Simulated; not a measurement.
## 4,4'-biphenylene with thiolate ends, between Au (111) faces with pyramids

Where do the molecule's levels lie against the Fermi level, and what passes?

The experiment to be reproduced. For 4,4'-dibenzenedithiol between gold the thermopower was measured as +12.9 μV/K at room temperature (Reddy et al., Science (2007), as cited in arXiv:1509.02817).

Program: an electronic-structure code. Level of theory: DFT PBE, plane waves, PAW; relaxation of a junction, electrodes held but for their tips, in the first sound run; inputs show where later runs differ. Results are calculated unless marked as measured.

## 1. Starting point

The cell holds 111 atoms: 89 Au, 2 S, 12 C and 8 H. Its edges and angles: a = 8.825 Å, b = 8.825 Å, c = 40.639 Å, α = 90.0°, β = 90.0°, γ = 60.0°. Electrodes: Au (111) 3x3 face with a four-atom pyramid; the apex atoms were set 12.153 Å apart; the free molecule is Sc1ccc(-c2ccc(S)cc2)cc1. Regions: lower lead, 49 atoms (49 Au); bridge, 22 atoms (2 S, 12 C and 8 H); upper lead, 40 atoms (40 Au). The structure is stacked along c, and the current runs across the ab planes.

## 2. Relaxation of the scattering region

The bridge and the electrodes' tips relax, while 81 atoms stay at the lead's spacing, so that the ends still repeat as a lead.

Contents of input.yaml:

```yaml
crystal:
  lattice:
    - [8.8246926292, 0.0, 0.0]
    - [4.4123463146, 7.6424079975, 0.0]
    - [0.0, 0.0, 40.6385677017]
  atoms:
    - { symbol: Au, position: [0.5, 0.5, 0.0] }
    - { symbol: Au, position: [0.5, 0.833333333, 0.0] }
    - { symbol: Au, position: [0.5, 0.166666667, 0.0] }
    - { symbol: Au, position: [0.833333333, 0.5, 0.0] }
    - { symbol: Au, position: [0.833333333, 0.833333333, 0.0] }
    - { symbol: Au, position: [0.833333333, 0.166666667, 0.0] }
    - { symbol: Au, position: [0.166666667, 0.5, 0.0] }
    - { symbol: Au, position: [0.166666667, 0.833333333, 0.0] }
    - { symbol: Au, position: [0.166666667, 0.166666667, 0.0] }
    - { symbol: Au, position: [0.611111111, 0.611111111, 0.059100929] }
    - { symbol: Au, position: [0.611111111, 0.944444444, 0.059100929] }
    - { symbol: Au, position: [0.611111111, 0.277777778, 0.059100929] }
    - { symbol: Au, position: [0.944444444, 0.611111111, 0.059100929] }
    - { symbol: Au, position: [0.944444444, 0.944444444, 0.059100929] }
    - { symbol: Au, position: [0.944444444, 0.277777778, 0.059100929] }
    - { symbol: Au, position: [0.277777778, 0.611111111, 0.059100929] }
    - { symbol: Au, position: [0.277777778, 0.944444444, 0.059100929] }
    - { symbol: Au, position: [0.277777778, 0.277777778, 0.059100929] }
    - { symbol: Au, position: [0.722222222, 0.722222222, 0.118201859] }
    - { symbol: Au, position: [0.722222222, 0.055555556, 0.118201859] }
    - { symbol: Au, position: [0.722222222, 0.388888889, 0.118201859] }
    - { symbol: Au, position: [0.055555556, 0.722222222, 0.118201859] }
    - { symbol: Au, position: [0.055555556, 0.055555556, 0.118201859] }
    - { symbol: Au, position: [0.055555556, 0.388888889, 0.118201859] }
    - { symbol: Au, position: [0.388888889, 0.722222222, 0.118201859] }
    - { symbol: Au, position: [0.388888889, 0.055555556, 0.118201859] }
    - { symbol: Au, position: [0.388888889, 0.388888889, 0.118201859] }
    - { symbol: Au, position: [0.833333333, 0.833333333, 0.177302788] }
    - { symbol: Au, position: [0.833333333, 0.166666667, 0.177302788] }
    - { symbol: Au, position: [0.833333333, 0.5, 0.177302788] }
[... 75 atom lines left out ...]
    - { symbol: Au, position: [0.055555556, 0.722222222, 0.940899071] }
    - { symbol: Au, position: [0.055555556, 0.055555556, 0.940899071] }
    - { symbol: Au, position: [0.055555556, 0.388888889, 0.940899071] }
    - { symbol: Au, position: [0.388888889, 0.722222222, 0.940899071] }
    - { symbol: Au, position: [0.388888889, 0.055555556, 0.940899071] }
    - { symbol: Au, position: [0.388888889, 0.388888889, 0.940899071] }
kpoints:
  mp_grid: { grid: [2, 2, 1] }
scf:
  occupations: { method: fermi_dirac, width: 0.1 }
hamiltonian:
  xc: pbe
relax:
  constraints:
    - { sites: [0, 1, 2, 3, 4, 5, 6, 7, 8, 9, 10, 11, 12, 13, 14, 15, 16, 17, 18, 19, 20, 21, 22, 23, 24, 25, 26, 27, 28, 29, 30, 31, 32, 33, 34, 35, 36, 37, 38, 39, 40, 41, 42, 43, 44, 75, 76, 77, 78, 79, 80, 81, 82, 83, 84, 85, 86, 87, 88, 89, 90, 91, 92, 93, 94, 95, 96, 97, 98, 99, 100, 101, 102, 103, 104, 105, 106, 107, 108, 109, 110] }
  f_tol: 0.05
  max_steps: 35
```

Started as:

```
$ dft run input.yaml --threads 16 --pin off --max-ram 61440MiB --backend cuda --events-out ev --progress --plain --runs-dir out
```

Numbers of over 12 decimals in the logs are rounded to 6 here.

The log of the run:

```text
Engine: dft, aarch64-unknown-linux-gnu
Pseudopotentials: kind: paw
Pseudopotential: Au, paw, valence charge 19, recommended cutoff 420 eV (normal), Au.paw
Pseudopotential: S, paw, valence charge 6, recommended cutoff 420 eV (normal), S.paw
Pseudopotential: C, paw, valence charge 4, recommended cutoff 420 eV (normal), C.paw
Pseudopotential: H, paw, valence charge 1, recommended cutoff 420 eV (normal), H.paw
Functional definition: PBE
  parameter kappa = 0.804
  parameter beta = 0.066725
  exchange = pbe_x(kappa = kappa, mu = beta*pi^2/3)
  correlation = pbe_c(beta = beta)
[...]
Crystal: 111 atoms, lattice volume = 2740.742 Å³
Basis set: ecut = 420 eV, 53721 PW (Γ), exchange–correlation on 120×120×576 points (8 copies of the dense FFT grid, shifted against one another)
Bands: 1056, of which v1, the nominal top of the filled ones, is band 880 counted from 1 (879 counted from 0)
Symmetry: 1 space group operations
Space group: P1 (ITA 1), of the structure as read, at distance tolerance 1.4e-4 Å
k-points: 4
Non-local potential: Au, projectors of the file, l = 0: 3, l = 1: 2, l = 2: 2, l = 3: 1
Non-local potential: S, projectors of the file, l = 0: 2, l = 1: 2, l = 2: 2
Non-local potential: C, projectors of the file, l = 0: 2, l = 1: 2, l = 2: 1
Non-local potential: H, projectors of the file, l = 0: 2, l = 1: 1
PAW form: soft (Blöchl's): semilocal exchange-correlation on the pseudo side does not see the compensation charge
PAW one-centre angular grid: Au, 590 points (default); XC on 64 Gauss nodes
PAW one-centre angular grid: S, 110 points (default); XC on 64 Gauss nodes
PAW one-centre angular grid: C, 110 points (default); XC on 64 Gauss nodes
PAW one-centre angular grid: H, 110 points (default); XC on 64 Gauss nodes
Initial density: superposition of atomic densities (neutral atoms: chi_scale 0, normalization atom), corrected by the library's trained network
Initial wavefunctions: pseudopotential atomic-orbital guess
[...]
Functional: x = pbe(κ = 0.804, μ = 0.219515), c = pbe(β = 0.066725)
SCF iter   1: F=—  HF=-1175219.933972 eV  |F-HF|=—  |Δ(HF+E_count)|=         —  Δρ=4.39e-3  dr2=3.52e1  ethr=1.77e-3  ⟨swp⟩=6.0  Hψ=15839  notcnv=0  defer=301
preconditioner: auto → LDOS  [metal: Δε(μ)=0.003 eV  Ē_g=9.008 eV  σ=0.100 eV  W_gap=0.01  n_scr=776 (ndim 8)  ℏωp=23.0 eV  f_vac=0.329  D(μ)=47.69/eV (n_scr^D=280)  β→1.0]
SCF iter   2: F=—  HF=-1175219.631637 eV  |F-HF|=—  |Δ(HF+E_count)|=   3.02e-1  Δρ=5.38e-3  dr2=1.31e1  ethr=1.77e-3  ⟨swp⟩=1.2  Hψ=4861  notcnv=0  defer=454
[...]
SCF iter   9: F=-1175219.279722 eV  HF=-1175219.279759 eV  |F-HF|=3.64e-5  |Δ(HF+E_count)|=   3.71e-6  Δρ=9.51e-6  dr2=3.73e-5  ethr=3.55e-9  ⟨swp⟩=3.0  Hψ=9747  notcnv=0
SCF 1 converged in 9 iterations: F = -1175219.279722 eV  dr2 = 3.73e-5
  greatest PAW one-centre occupation: 1.000 electrons in one spin orbital (limit 2), on the Au atom at site 79 (counted from 0), in its partial waves of l = 0
relax step   1: F+E_penalty+E_count = -1175219.27972249 eV  Δ(F+E_penalty+E_count) = +0.000e0 eV  max|allowed force component| = 1.336e0 eV/Å  Δτ_max = 0.0000 Å  (9 SCF iters, dr2 threshold 6.25e-5 eV, accepted)
[...]
preconditioner: auto → LDOS  [metal: Δε(μ)=0.021 eV  Ē_g=9.200 eV  σ=0.100 eV  W_gap=0.05  n_scr=776 (ndim 8)  ℏωp=23.0 eV  f_vac=0.331  D(μ)=43.75/eV (n_scr^D=242)  β→1.0]
[...]
SCF 2 converged in 6 iterations: F = -1175220.100274 eV  dr2 = 1.30e-5
relax step   2: F+E_penalty+E_count = -1175220.10027373 eV  Δ(F+E_penalty+E_count) = -8.206e-1 eV  max|allowed force component| = 5.872e-1 eV/Å  Δτ_max = 0.1950 Å  (6 SCF iters, dr2 threshold 1.00e-4 eV, accepted)
[...]
SCF 3 converged in 6 iterations: F = -1175220.398732 eV  dr2 = 9.49e-6
  greatest PAW one-centre occupation: 1.000 electrons in one spin orbital (limit 2), on the Au atom at site 40 (counted from 0), in its partial waves of l = 0
relax step   3: F+E_penalty+E_count = -1175220.39873195 eV  Δ(F+E_penalty+E_count) = -2.985e-1 eV  max|allowed force component| = 2.867e-1 eV/Å  Δτ_max = 0.1969 Å  (6 SCF iters, dr2 threshold 2.15e-5 eV, accepted)
[...]
relax step   4: F+E_penalty+E_count = -1175220.46460089 eV  Δ(F+E_penalty+E_count) = -6.587e-2 eV  max|allowed force component| = 1.940e-1 eV/Å  Δτ_max = 0.1367 Å  (6 SCF iters, dr2 threshold 1.59e-5 eV, accepted)
[...]
relax step   7: F+E_penalty+E_count = -1175220.50825172 eV  Δ(F+E_penalty+E_count) = -4.151e-7 eV  max|allowed force component| = 4.852e-2 eV/Å  Δτ_max = 0.0000 Å  (3 SCF iters, accepted)
[...]
relax step  10: F+E_penalty+E_count = -1175220.51676171 eV  Δ(F+E_penalty+E_count) = -1.422e-6 eV  max|allowed force component| = 4.481e-2 eV/Å  Δτ_max = 0.0000 Å  (4 SCF iters, accepted)
[...]
relax step  13: F+E_penalty+E_count = -1175220.52240983 eV  Δ(F+E_penalty+E_count) = -1.517e-3 eV  max|allowed force component| = 1.227e-1 eV/Å  Δτ_max = 0.1017 Å  (6 SCF iters, dr2 threshold 3.63e-6 eV, accepted)
[...]
SCF 15 converged in 5 iterations: F = -1175220.525024 eV  dr2 = 3.19e-6
[...]
relax step  16: F+E_penalty+E_count = -1175220.52590174 eV  Δ(F+E_penalty+E_count) = -8.773e-4 eV  max|allowed force component| = 2.236e-2 eV/Å  Δτ_max = 0.0618 Å  (7 SCF iters, accepted)
[...]
- { symbol: C, position: [0.321747, 0.576328, 0.417106] }
    - { symbol: C, position: [0.248183, 0.527502, 0.442916] }
    - { symbol: C, position: [0.309494, 0.512960, 0.474797] }
    - { symbol: C, position: [0.448365, 0.543047, 0.482229] }
    - { symbol: C, position: [0.520570, 0.592536, 0.456237] }
    - { symbol: C, position: [0.457768, 0.610829, 0.424429] }
    - { symbol: C, position: [0.516285, 0.521624, 0.515747] }
    - { symbol: C, position: [0.694379, 0.464442, 0.521685] }
    - { symbol: C, position: [0.760159, 0.439264, 0.553387] }
    - { symbol: C, position: [0.649012, 0.472734, 0.580692] }
    - { symbol: C, position: [0.470326, 0.532691, 0.574988] }
    - { symbol: C, position: [0.406190, 0.555407, 0.543221] }
    - { symbol: S, position: [0.743453, 0.436618, 0.619676] }
    - { symbol: H, position: [0.144476, 0.498394, 0.437405] }
    - { symbol: H, position: [0.253775, 0.470734, 0.494249] }
    - { symbol: H, position: [0.624322, 0.622041, 0.461422] }
    - { symbol: H, position: [0.512043, 0.653588, 0.404787] }
    - { symbol: H, position: [0.783479, 0.433800, 0.500949] }
    - { symbol: H, position: [0.898993, 0.391464, 0.557499] }
    - { symbol: H, position: [0.382389, 0.562018, 0.595909] }
    - { symbol: H, position: [0.266901, 0.604583, 0.539450] }
    - { symbol: Au, position: [0.533209, 0.488038, 0.658557] }
    - { symbol: Au, position: [0.610471, 0.625890, 0.710397] }
    - { symbol: Au, position: [0.288806, 0.602599, 0.707374] }
    - { symbol: Au, position: [0.606634, 0.267097, 0.709788] }
    - { symbol: Au, position: [0.388889, 0.388889, 0.763596282] }
    - { symbol: Au, position: [0.388889, 0.722222222, 0.763596282] }
    - { symbol: Au, position: [0.388889, 0.055556, 0.763596282] }
    - { symbol: Au, position: [0.722222, 0.388889, 0.763596282] }
    - { symbol: Au, position: [0.722222, 0.722222222, 0.763596282] }
    - { symbol: Au, position: [0.722222222, 0.055556, 0.763596282] }
    - { symbol: Au, position: [0.055556, 0.388889, 0.763596282] }
    - { symbol: Au, position: [0.055556, 0.722222222, 0.763596282] }
    - { symbol: Au, position: [0.055555556, 0.055556, 0.763596282] }
    - { symbol: Au, position: [0.500000, 0.500000, 0.822697212] }
    - { symbol: Au, position: [0.500000, 0.833333, 0.822697212] }
    - { symbol: Au, position: [0.500000, 0.166667, 0.822697212] }
    - { symbol: Au, position: [0.833333, 0.500000, 0.822697212] }
    - { symbol: Au, position: [0.833333333, 0.833333, 0.822697212] }
    - { symbol: Au, position: [0.833333, 0.166667, 0.822697212] }
    - { symbol: Au, position: [0.166667, 0.500000, 0.822697212] }
    - { symbol: Au, position: [0.166667, 0.833333, 0.822697212] }
    - { symbol: Au, position: [0.166667, 0.166667, 0.822697212] }
    - { symbol: Au, position: [0.611111111, 0.611111111, 0.881798] }
    - { symbol: Au, position: [0.611111, 0.944444, 0.881798] }
    - { symbol: Au, position: [0.611111, 0.277777778, 0.881798] }
    - { symbol: Au, position: [0.944444, 0.611111111, 0.881798] }
    - { symbol: Au, position: [0.944444444, 0.944444, 0.881798] }
    - { symbol: Au, position: [0.944444, 0.277777778, 0.881798] }
    - { symbol: Au, position: [0.277778, 0.611111111, 0.881798] }
    - { symbol: Au, position: [0.277778, 0.944444, 0.881798] }
    - { symbol: Au, position: [0.277778, 0.277777778, 0.881798] }
    - { symbol: Au, position: [0.722222, 0.722222222, 0.940899071] }
    - { symbol: Au, position: [0.722222222, 0.055556, 0.940899071] }
    - { symbol: Au, position: [0.722222, 0.388889, 0.940899071] }
    - { symbol: Au, position: [0.055556, 0.722222222, 0.940899071] }
    - { symbol: Au, position: [0.055555556, 0.055556, 0.940899071] }
    - { symbol: Au, position: [0.055556, 0.388889, 0.940899071] }
    - { symbol: Au, position: [0.388889, 0.722222222, 0.940899071] }
    - { symbol: Au, position: [0.388889, 0.055556, 0.940899071] }
    - { symbol: Au, position: [0.388889, 0.388889, 0.940899071] }
```

The job ended after 35 s (1 × NVIDIA GB200 with 16 threads of Arm Neoverse V2, shared host; peak memory 2.3 GiB).

This run has no spin polarisation although its electron count is odd.

Relaxation path:

```
step  energy less that of the first step (eV)  largest force component (eV/Å)
   1                                   0.0000                          1.3357
   2                                  -0.8206                          0.5872
   3                                  -1.1190                          0.2867
   4                                  -1.1849                          0.1940
   5                                  -1.2220                          0.1280
   6                                  -1.2285                          0.0488
   7                                  -1.2285                          0.0485
   8                                  -1.2348                          0.0606
   9                                  -1.2370                          0.0448
  10                                  -1.2370                          0.0448
  11                                  -1.2389                          0.0360
  12                                  -1.2412                          0.0751
  13                                  -1.2427                          0.1227
  14                                  -1.2441                          0.1102
  15                                  -1.2453                          0.0590
  16                                  -1.2462                          0.0224
```

The atoms that moved most (Å):

```
atom      dx      dy      dz  length
 H70  -0.247  -0.865   0.043   0.900
 S63  -0.137  -0.833  -0.089   0.849
 C61  -0.187  -0.646  -0.006   0.672
 H64  -0.099   0.613  -0.113   0.631
 C60  -0.131  -0.554  -0.029   0.570
 H71  -0.166  -0.539   0.023   0.565
 C62  -0.132  -0.470   0.002   0.488
Au49  -0.257   0.136  -0.377   0.476
```

This step gave:

- energy at zero smearing: -1175219.7953 eV

The largest force component on a free atom ends at 0.022 eV/Å, under the limit of 0.05. The apex atoms end 12.91 Å apart, and their nearest bridge atoms lie at 2.30 Å (Au–S) and 2.30 Å (Au–S).

(Continued in part 2 of 3.)

[Logs are printed without paths, hosts, clocks, repeated set-up lines and the standing remarks that a program may print on its own settings, such as how far it seeks lower states.]

[Hosts, paths, dates, database ids (printed as entryN), source tags and the programs' standing remarks are cut or masked in the printed files.]
